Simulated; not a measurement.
# C_O in CaO (Fm-3m), charge 0, part 2 of 2

Aim: the structure, spin and electronic states of C_O in CaO (Fm-3m) with charge 0. The model is a cell of 54 host atoms with 1 O taken out and 1 C put in.

Plane-wave PAW DFT, r2SCAN; relaxation and single points of a defect supercell.

So far: Set-up; Relaxation, r2SCAN.

## 3. Single point on the relaxed structure

Level of this step: plane-wave PAW DFT, r2SCAN; single point of a neutral defect supercell on the structure relaxed with r2SCAN; PAW set soft_1.

Defect states can disperse in a cell of this size, so the energy is taken again at a 2×2×2 shifted mesh, on the relaxed structure. This run also reports how far each state near the gap is spread, and the spin density at the nuclei.

The sampling is now a 2×2×2 shifted mesh.

File q0_M2.point/input.yaml:

```yaml
crystal:
  checkpoint: "../q0_M2.relax.run"
  host: checkpoint
basis:
  ecutwfc: 500
  xc_grid: 2
hamiltonian:
  xc: r2scan
  pseudopotentials: { kind: paw, paw: { folder: soft_1 } }
kpoints:
  mp_grid: { grid: [2, 2, 2], shift: [0.5, 0.5, 0.5] }
magnetization:
  spin_polarized: true
  initial_magnetization: 2
  spin_locking: { lock_magnetization: hard }
scf:
  occupations: { method: fermi_dirac, width: 0.01 }
  max_iter: 100
output:
  forces: true
  eigenvalues: true
  charged_corrections:
    epsilon: 3.85
    static_epsilon: 16.67
    defect_position: [0.5, 0.5, 0.5]
  eigenstates: { localisation: true }
  populations: true
  efg: {}
  band_densities: [{ bands: [v1, v1] }, { bands: [c1, c1] }]
  write_density: true
  write_potential: true
  volumetric_format: npy
  elf: true
checkpoint:
  read: "../q0_M2.relax.run"
  write: "../q0_M2.point.run"
  compress: false
  write_wavefunctions: false
  write_every: 100000
```

Command:

```sh
> dft run input.yaml --threads 4 --pin off --max-ram 15073MiB --backend cpu --events-out ev --progress --plain --runs-dir out
```

Numbers of over 12 decimals in the logs are rounded to 6 here.

The program printed:

```text
[...]
crystal.checkpoint: the structure is that of <dir>, a `relax` run, at its step 5: its result, under r2scan at a charge of 0 e; 54 atoms read, 0 with a starting moment; crystal.structure_sha256 for this input is
[...]
Crystal: 54 atoms, lattice volume = 744.345 Å³
Basis set: ecut = 500 eV, 18883 PW (Γ), exchange–correlation on 150×150×150 points (8 copies of the dense FFT grid, shifted against one another)
Bands: 270, of which v1, the nominal top of the filled ones, is band 215 counted from 1 (214 counted from 0)
Symmetry: 1 space group operations
[...]
k-points: 4 of 8 (time reversal used)
[...]
Stability of the state it starts from, as read at its close in the collinear treatment: not read, because the mixer in use, unlike msr1, does not test its closes by its own steps (another_mixer); its run was given moments
Starting moments: Σ|m| = 2 μB on 54 of 54 sites; this step starts from the density that it was given
[...]
SCF iter  11: F=-64316.936446 eV  HF=-64316.936446 eV  |F-HF|=1.16e-10  |Δ(HF+E_count)|=  4.37e-11  Δρ=1.18e-6 (↑1.14e-6 ↓1.18e-6)  dr2=2.77e-8  dr2_τ=5.22e-10  dr2_m=8.09e-10  M=2.000 μB ∫|m|=2.107 μB  ethr=2.33e-11  ⟨swp⟩=21.2  Hψ=18216  notcnv=0
SCF 1 converged in 11 iterations: F = -64316.936446 eV  dr2 = 2.77e-8
[...]
this state was not tested for a lower state beside it, because the mixer in use, unlike msr1, does not test its closes by its own steps (another_mixer; see scf.mixing.algorithm and scf.lower_state_search)
SCF converged after 11 iterations
Magnetization: 2.0000 μB (216.0000 up, 214.0000 down)
Absolute magnetization: 2.1115 μB (∫|ρ↑−ρ↓|, with the PAW one-centre terms)
[...]
Per-site moments (μB) at R_I (Å): [(0.00086903, 0.982671), (8.089975832661664e-5, 0.987147), (0.000406158, 0.987147), [... 51 left out ...]
Free energy (F): -64316.936446 eV
[...]
Internal energy: -64316.936446 eV  (E = F + TS)
E sigma→0 (E₀):  -64316.936446 eV
Fermi energy:    9.700195 (↑ 10.257736, ↓ 9.700195) eV
[...]
--- Forces (eV/Å), atoms counted from 1 ---
  atom   1  Ca     0.00640377     0.00253294     0.00821253
  atom   2  O     -0.01022563     0.00514672     0.00529317
  [... 9 atoms left out ...]
  atom  12  O     -0.00014073    -0.00513672     0.01168115
  [... 3 atoms left out ...]
  atom  16  O      0.00649191    -0.00452884     0.00431554
  [... 11 atoms left out ...]
  atom  28  C      0.00245015    -0.00257223    -0.00509979
  atom  29  Ca     0.01112852     0.01523338     0.00595185
  [... 2 atoms left out ...]
  atom  32  O      0.00729567     0.00234914    -0.01335780
  atom  33  Ca     0.00048710     0.00648975     0.02131201
  [... 1 atom left out ...]
  atom  35  Ca    -0.00854674     0.00651536    -0.01791109
  [... 9 atoms left out ...]
  atom  45  Ca     0.00056100    -0.01153219     0.01861222
  [... 1 atom left out ...]
  atom  47  Ca    -0.00819184    -0.00220004    -0.01160091
  [... 3 atoms left out ...]
  atom  51  Ca    -0.01346319    -0.01353221     0.00014514
  [... 3 atoms left out ...]
  max |Σ_I F_I| component: 5.06e-2 eV/Å
--- PAW observables at the nuclei: V_zz in 10²¹ V/m², potentials from the cell's mean, atoms counted from 1 ---
  [... 22 lines on atoms farther from the defect left out ...]
  atom  12  O  V_zz =    -0.217098   η = 0.5732   by run symmetry: allowed
            electrostatic potential = -624.756210 V   contact ρ = 2155.197988 e/Å³   contact ρ_s (e/Å³): all electrons +0.046494, valence +0.068714
  [... 6 lines on atoms farther from the defect left out ...]
  atom  16  O  V_zz =    -0.243593   η = 0.5486   by run symmetry: allowed
[...]
atom  28  C  V_zz =    -6.676474   η = 0.0036   by run symmetry: allowed
[...]
atom  29  Ca V_zz =    -1.032226   η = 0.0973   by run symmetry: allowed
[...]
atom  32  O  V_zz =    -0.214165   η = 0.5804   by run symmetry: allowed
[...]
atom  33  Ca V_zz =    -1.249383   η = 0.0781   by run symmetry: allowed
[...]
atom  35  Ca V_zz =    -1.233266   η = 0.0790   by run symmetry: allowed
[...]
atom  45  Ca V_zz =    -1.228353   η = 0.0923   by run symmetry: allowed
[...]
atom  47  Ca V_zz =    -1.275080   η = 0.0806   by run symmetry: allowed
[...]
atom  51  Ca V_zz =    -1.028837   η = 0.0858   by run symmetry: allowed
[...]
--- Band table (eV; the first three rows and the last of 8) ---
[...]
[... further k-points left out ...]
--- Löwdin populations: 54 sites ---
  site symbol       q [e]    m [muB]
     0     Ca      8.3334     0.0004
     1      O      7.3679     0.0001
  [... 9 atoms left out ...]
    11      O      7.3629     0.0122
  [... 3 atoms left out ...]
    15      O      7.3629     0.0125
  [... 11 atoms left out ...]
    27      C      5.3790     1.7845
    28     Ca      8.3391     0.0056
  [... 2 atoms left out ...]
    31      O      7.3629     0.0122
    32     Ca      8.3411     0.0038
  [... 1 atom left out ...]
    34     Ca      8.3409     0.0040
  [... 9 atoms left out ...]
    44     Ca      8.3409     0.0040
  [... 1 atom left out ...]
    46     Ca      8.3411     0.0039
  [... 3 atoms left out ...]
    50     Ca      8.3392     0.0056
  [... 3 atoms left out ...]
  spilling = 0.018569 (of n_electrons = 430.000000)
--- Band densities, each state counted as filled ---
  window                                       electrons  max residual (eV)  cut levels
  bands: [v1, v1]                    1.000000 + 1.000000             3.1e-4           0
  bands: [c1, c1]                    1.000000 + 1.000000             3.4e-4           0
```

The job ended after 5 min (4 threads of Arm Neoverse V1, shared host; peak memory 5.3 GiB).

The column dr2 measures how far the density is from self-consistency, as an energy; F and HF (Harris–Foulkes) agree once it is small.

Under r2SCAN at a 2×2×2 shifted mesh the largest force component on this structure is 0.02 eV/Å.

From eigenstates.tsv, first k-point; energies on the run's zero. The participation number counts the atoms that a state is spread over, of 54; bands count from 0.

| spin | band | energy (eV) | occupation | participation | largest share on | share |
| --- | --- | --- | --- | --- | --- | --- |
| down | 208 | 7.042 | 1.00 | 22.2 | O52 | 0.08 |
| down | 209 | 7.049 | 1.00 | 22.9 | O48 | 0.06 |
| down | 210 | 7.172 | 1.00 | 26.1 | O48 | 0.06 |
| down | 211 | 7.304 | 1.00 | 25.4 | O4 | 0.05 |
| down | 212 | 7.304 | 1.00 | 25.4 | O48 | 0.05 |
| down | 213 | 9.165 | 1.00 | 2.3 | C28 | 0.66 |
| down | 214 | 10.325 | 0.00 | 2.5 | C28 | 0.62 |
| down | 215 | 10.326 | 0.00 | 2.5 | C28 | 0.62 |
| down | 216 | 12.122 | 0.00 | 46.0 | Ca43 | 0.03 |
| down | 217 | 12.123 | 0.00 | 46.0 | Ca11 | 0.03 |
| down | 218 | 12.164 | 0.00 | 46.3 | Ca1 | 0.03 |
| up | 210 | 7.163 | 1.00 | 25.5 | O48 | 0.06 |
| up | 211 | 7.253 | 1.00 | 22.7 | O4 | 0.06 |
| up | 212 | 7.255 | 1.00 | 22.7 | O48 | 0.06 |
| up | 213 | 7.720 | 1.00 | 3.7 | C28 | 0.51 |
| up | 214 | 7.721 | 1.00 | 3.7 | C28 | 0.51 |
| up | 215 | 8.640 | 1.00 | 2.2 | C28 | 0.67 |
| up | 216 | 12.097 | 0.00 | 46.3 | Ca35 | 0.03 |
| up | 217 | 12.099 | 0.00 | 46.3 | Ca29 | 0.03 |
| up | 218 | 12.157 | 0.00 | 46.2 | Ca1 | 0.03 |
| up | 219 | 12.562 | 0.00 | 45.3 | Ca51 | 0.03 |
| up | 220 | 12.564 | 0.00 | 45.3 | Ca35 | 0.03 |

Under r2SCAN at the first k-point of a 2×2×2 shifted mesh, the highest filled state is spin down, spread over 2 of 54 atoms, and the lowest empty one, 1.16 eV above it, is spin down, spread over 3 of 54 atoms.

Valence electrons by atom (Löwdin), nearest atoms first, with the excess over far atoms of the same element, which can also hold differences between inequivalent host sites (the log counts sites from 0):

| atom | distance from the centre (Å) | electrons | excess |
| --- | --- | --- | --- |
| C28 | 0.01 | 5.379 | - |
| Ca29 | 2.47 | 8.339 | 0.003 |
| Ca51 | 2.47 | 8.339 | 0.003 |
| Ca33 | 2.47 | 8.341 | 0.005 |
| Ca35 | 2.48 | 8.341 | 0.005 |
| Ca45 | 2.48 | 8.341 | 0.005 |
| Ca47 | 2.48 | 8.341 | 0.005 |
| O16 | 3.39 | 7.363 | -0.005 |

The largest moments in the atoms' spheres: C28 1.24, Ca51 0.02, Ca29 0.02, Ca45 0.02, Ca35 0.02, Ca47 0.02 μB.

Isotropic hyperfine couplings from the contact spin densities (Fermi contact term with core polarisation, no dipolar part), the largest:

| atom | isotope | distance from the centre (Å) | contact spin density (e/Å³) | A (MHz) |
| --- | --- | --- | --- | --- |
| C28 | 13C | 0.01 | 0.463 | 38.5 |
| Ca51 | 43Ca | 2.47 | 0.428 | -9.6 |
| Ca29 | 43Ca | 2.47 | 0.426 | -9.5 |
| Ca45 | 43Ca | 2.48 | 0.344 | -7.7 |
| Ca35 | 43Ca | 2.48 | 0.344 | -7.7 |
| Ca47 | 43Ca | 2.48 | 0.335 | -7.5 |
| Ca33 | 43Ca | 2.47 | 0.333 | -7.4 |
| O16 | 17O | 3.39 | 0.0481 | -2.2 |
| O40 | 17O | 3.40 | 0.0481 | -2.2 |
| O44 | 17O | 3.39 | 0.0467 | -2.1 |

Spin density in the ac plane at fractional y = 0.500, through the centre, with atoms of O and C within 0.45 Å of it.

Ten even steps from '_' (-0.01 e/Å³) to '@' (0.60 e/Å³), each cell a mean:
```
__________________________________________________________
__________________________________________________________
__________________________________________________________
__________________________________________________________
__________________________________________________________
__________________________________________________________
__________________________________________________________
__________________________________________________________
______________________....________________________________
____________________..::----..____________________________
______________________::++@@++..__________________________
______________________..--##%%++::________________________
__________________________..==@@%%--..____________________
____________________________..==**==..____________________
______________________________..::::..____________________
__________________________________________________________
__________________________________________________________
__________________________________________________________
__________________________________________________________
__________________________________________________________
__________________________________________________________
__________________________________________________________
__________________________________________________________
__________________________________________________________
```
Columns run along a (10.2 Å), rows up along c (10.2 Å). Atoms in or near the plane, at fractional coordinates: O at (0.17, 0.17), O at (0.16, 0.50), O at (0.17, 0.83), O at (0.50, 0.16), C at (0.50, 0.50), O at (0.50, 0.84), O at (0.83, 0.17), O at (0.84, 0.50), O at (0.83, 0.83).

Electrostatic potential energy in the ac plane at fractional y = 0.500, through the centre, with atoms of O and C within 0.45 Å of it. With pseudopotentials it is smooth inside the atoms' cores, unlike the true potential.

Values in eV, 13 rows by 16 columns, each cell a mean:
```
 11  11  11  11   9  10  11  11  11  10  10  11  11  11  10   9
 11   2 -21  -2  11  10   9 -19 -12  10  10  11  -8 -17   6  10
 10   9 -13 -19  10  11  11  -2 -21   3  11  10   4 -20  -9  11
  9   9  11  10  12  11  10  11  11  11  11   9  10  11  10  11
 11  11  11  10  10  10  10  11  12  10  10  11  11  11  10  10
 11   5  -7   8  11  11   8 -10   0  11  11  12   0  -5   9  10
 11   5 -24 -17  11  11  10 -16 -28   2  11  12  -1 -27  -9  11
 10  10   7   2  11  11  11  10   0   6  10  10  11   5   4  11
 10  10  11  11  10  10  10  11  11  10  10  11  10  11  10  10
 11   9   5  10   9  10  11   6  10  10  10  12   7   7  10   9
 11   2 -26 -12  11  10  10 -20 -20   8  11  11  -9 -26  -1  11
 10  11  -1  -9  10  10  10   4 -12   4  11  10   9  -7  -3  11
 10   9  11  11  11  10   9  10  11  11  11   9  10  11  11  11
```
Columns run along a (10.2 Å; values clipped at the 3rd and 97th percentile), rows up along c (10.2 Å). Atoms in or near the plane, at fractional coordinates: O at (0.17, 0.17), O at (0.16, 0.50), O at (0.17, 0.83), O at (0.50, 0.16), C at (0.50, 0.50), O at (0.50, 0.84), O at (0.83, 0.17), O at (0.84, 0.50), O at (0.83, 0.83).

Valence density in the ac plane at fractional y = 0.500, through the centre, with atoms of O and C within 0.45 Å of it. It is the smooth field of the valence electrons, not physical close to the nuclei.

Ten steps, logarithmic in the rise over the least value, from '_' (0.1 e/Å³) to '@' (7.1 e/Å³), each cell a mean:
```
__..::::..____________..::::..____________..::....________
__::==++==--::______..--==++==--..______..--==++==::______
__::++##%%##++::____..--**%%%%##==..____..==**%%##++--..__
__::==##@@@@##==..____::++%%@@@@##--..__..--**@@@@%%++::__
____--++%%@@%%**--____..--**%%@@##==::____::==##@@@@**==..
____..::++****++--..____..--++****==::______::==****++==..
________..------::__________::----::..________..::----::..
______________..____________________________________....__
__..::::..____________..::::::..__________..::::..________
..::==++==--..______..::======--::..____..--==++==::..____
..--++##%%##==::____..--++****++==::..__..==**%%%%**--..__
__::++%%@@@@##==..__..--++******++--..__..--**@@@@%%**--__
__..--**%%@@%%++::____::==++******==::..__..==##@@@@##==..
____..--++****++--..____::--++++++==::..____::==******==::
________..------::________..::----::..________..::----::..
____________....______________......________________....__
__..::::..____________........____________..::....________
__::==++==--..______..::======::..______..--==++==::______
__::++##%%##++::____..--++####**--..____..==**%%##++--..__
__::==##@@@@##==..____::++%%@@@@**--..__..--**@@@@%%++::__
____--++%%@@%%++--____..==##@@@@##==::____::++##@@@@**==..
____..::++****++--..____..==**##**==::______::==****++==..
________..------::________..::------..________..::----::..
____________....________________....________________....__
```
Columns run along a (10.2 Å), rows up along c (10.2 Å). Atoms in or near the plane, at fractional coordinates: O at (0.17, 0.17), O at (0.16, 0.50), O at (0.17, 0.83), O at (0.50, 0.16), C at (0.50, 0.50), O at (0.50, 0.84), O at (0.83, 0.17), O at (0.84, 0.50), O at (0.83, 0.83).

From the caveats of place-levels on the r2SCAN run of this state at a 2×2×2 shifted mesh, each cut to its opening words:

- charge 0 (2 μB): its alignment with the host at atomic sites is doubtful: the cell is too small to show whether the defect's potential has decayed: take a larger one
- charge 0 (2 μB): flagged: stability check not made

## 4. Outcome

| Item | Value |
| --- | --- |
| charge | 0 |
| total moment | 2.00 μB, locked in the input |
| energy gained in the first finished relaxation of this state as set up | 0.77 eV, from the randomly displaced start |
| largest displacement from the ideal sites | 0.08 Å |
| neighbours of C28 | Ca 2.47, Ca 2.47, Ca 2.48, Ca 2.48, Ca 2.48, Ca 2.48 Å |
| move of C28 off its site | 0.00 Å |
| highest filled state at the first k-point | spin down, spread over 2 of 54 atoms |
| lowest empty state at the first k-point | 1.16 eV above it, spin down, spread over 3 of 54 atoms |
| largest moment in an atom's sphere | 1.24 μB on C28 |
| largest contact hyperfine coupling | 39 MHz (13C, C28) |

In words: At charge 0 the cell relaxes by 0.77 eV from its start (a figure that depends in part on that start) in its first finished relaxation; after the last one (r2SCAN) atoms stand up to 0.08 Å from the ideal sites; at the first k-point the highest filled state is spread over 2 of 54 atoms and the lowest empty one lies 1.16 eV above it. place-levels (r2SCAN) holds charge 0 at 2 μB (lowest) and 0 μB (1.24 eV over the lowest), and puts (+1/0) at 1.63 eV and (0/−1) at 2.63 eV above the valence top, with a gap of 4.20 eV. The energy fell by 0.768 eV from the randomly displaced start; against the sites as typed, Ca33 ends farthest off, by 0.08 Å, once the mean shift is taken out. What this leaves open: r2SCAN makes the gap too small and tends to spread out bound carriers.

[Logs are printed without paths, hosts, clocks, repeated set-up lines and the standing remarks that a program may print on its own settings, such as how far it seeks lower states.]

[Hosts, paths, dates, database ids (printed as entryN), source tags and the programs' standing remarks are cut or masked in the printed files.]

[A defect's name tells the site on which it was built; relaxed atoms can leave that site.]

[For some hosts the program warned that the k-mesh of the response run may be too coarse for force constants and the static dielectric constant; such warnings are not shown here.]
